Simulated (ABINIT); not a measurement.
Two runs on BAs (F-43m).

It takes space group F-43m (No. 216, cubic). The conventional cell has a = 4.777 Å, b = 4.777 Å, c = 4.777 Å, α = 90.00°, β = 90.00°, γ = 90.00°. Nearest to B lie 4 As at 2.07 Å. Nearest to As lie 4 B at 2.07 Å. Farther neighbours are not listed.

```
B As
1.0
     0.00000    2.38850    2.38850
     2.38850    0.00000    2.38850
     2.38850    2.38850    0.00000
B As
1 1
Direct
  0.00000 0.00000 0.00000
  0.25000 0.25000 0.25000
```

The cell and positions come from the Crystallography Open Database and are kept as given unless a step says otherwise.

The first (ABINIT, G0W0 on PBE, norm-conserving files, 4×4×4 mesh, 102 bands, screening to 190.5 eV, Godby-Needs plasmon pole) moved the gap on the mesh from 1.45 eV to 1.95 eV.

Q: What gap does the second give (ABINIT, QSGW on PBE, norm-conserving files, 4×4×4 mesh, 102 bands, screening to 190.5 eV, Godby-Needs plasmon pole, carried to self-consistency)?

2.11 eV, that is +0.17 eV from the first. Updating levels and orbitals weakens the screening, and without vertex terms the gap overshoots.

A denser mesh or path gives a starting gap of 1.21 eV: the GW mesh misses a band edge, so its gaps are not the fundamental one.

The 4×4×4 mesh is coarse for this cell, which bears on the long-range parts of exchange and screening.

Wall times in the study that this comes from, which may hold more runs than are used here (ABINIT, PBE, BAs, 2 atoms, cutoff 44 Ha), all on 8 MPI ranks of Arm Neoverse V1, shared host:

| run | k-mesh | bands | screening cutoff | frequencies | runs | wall time |
| --- | --- | --- | --- | --- | --- | --- |
| SCF | 8×8×8 | – | – | – | 1 | 9 s |
| states at fixed density | 4×4×4 | 110 | – | – | 1 | 17 s |
| screening | 4×4×4 | 102 | 7 Ha | plasmon pole | 1 | 13 s |
| G0W0 self-energy | 4×4×4 | 102 | 7 Ha | plasmon pole | 1 | 4.7 s |
| QSGW self-energy, one cycle | 4×4×4 | 102 | 7 Ha | plasmon pole | 5 | 70 to 72 s each |
| screening, one cycle | 4×4×4 | 102 | 7 Ha | plasmon pole | 8 | 3.7 to 12 s each |

Each time is that of one step. Some steps read the files of earlier runs, which need not all be listed here.

[Paths, hosts, dates, memory and timing lines, banners, echoed tables and standing remarks are left out of the program output.]

[Logs are printed without paths, hosts, clocks, repeated set-up lines and the standing remarks that a program may print on its own settings, such as how far it seeks lower states.]

[Runs of the session that timed out or met a known fault of the program may be left out.]

[Hosts, paths, dates, database ids (printed as entryN), source tags and the programs' standing remarks are cut or masked in the printed files.]

[G0W0 gaps are taken among the corrected bands and points alone; a level outside them can change the order at an edge.]

[Where the unnamed code stands beside ABINIT at settings called matched, ABINIT's density can come from a denser mesh and the files from another edition; pairs whose starting gaps differed by over 0.03 eV were left out, so agreement reads better than it is.]
